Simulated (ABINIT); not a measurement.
SiC (F-43m), treated twice.

```
Si C
1.0
     0.00000    2.17900    2.17900
     2.17900    0.00000    2.17900
     2.17900    2.17900    0.00000
Si C
1 1
Direct
  0.00000 0.00000 0.00000
  0.25000 0.25000 0.25000
```

The cell and positions come from the Crystallography Open Database and are kept as given unless a step says otherwise.

The first (ABINIT, G0W0 on LDA, norm-conserving files, 6×6×6 mesh, 69 bands, screening to 149.7 eV, Godby-Needs plasmon pole) moved the gap on the mesh from 1.33 eV to 2.13 eV.

Question: What gap does the second give (ABINIT, G0W0 on LDA, norm-conserving files, 6×6×6 mesh, 108 bands, screening to 203.5 eV, Godby-Needs plasmon pole)?

2.23 eV, that is +0.09 eV from the first. More bands and a higher cutoff deepen the correlation part, unequally for the two edges.

In the G0W0 run levels were corrected at 3 k points alone, so a gap called «on the mesh» is the least over those, and an edge elsewhere would be missed.

Wall times in the study that this comes from, which may hold more runs than are used here (ABINIT, LDA, SiC, 2 atoms, cutoff 37 Ha), all on 4 MPI ranks of Arm Neoverse V1, shared host:

| run | k-mesh | bands | screening cutoff | frequencies | wall time |
| --- | --- | --- | --- | --- | --- |
| SCF | 8×8×8 | – | – | – | 4 s |
| states at fixed density | 6×6×6 | 537 | – | – | 16 s |
| screening | 6×6×6 | 69 | 5.5 Ha | plasmon pole | 23 s |
| G0W0 self-energy | 6×6×6 | 69 | 5.5 Ha | plasmon pole | 5 s |
| screening | 6×6×6 | 108 | 7.5 Ha | plasmon pole | 41 s |
| G0W0 self-energy | 6×6×6 | 108 | 7.5 Ha | plasmon pole | 13 s |

Each time is that of one step. Some steps read the files of earlier runs, which need not all be listed here.

[Paths, hosts, dates, memory and timing lines, banners, echoed tables and standing remarks are left out of the program output.]

[Logs are printed without paths, hosts, clocks, repeated set-up lines and the standing remarks that a program may print on its own settings, such as how far it seeks lower states.]

[Runs of the session that timed out or met a known fault of the program may be left out.]

[Hosts, paths, dates, database ids (printed as entryN), source tags and the programs' standing remarks are cut or masked in the printed files.]

[G0W0 gaps are taken among the corrected bands and points alone; a level outside them can change the order at an edge.]

[Where the unnamed code stands beside ABINIT at settings called matched, ABINIT's density can come from a denser mesh and the files from another edition; pairs whose starting gaps differed by over 0.03 eV were left out, so agreement reads better than it is.]
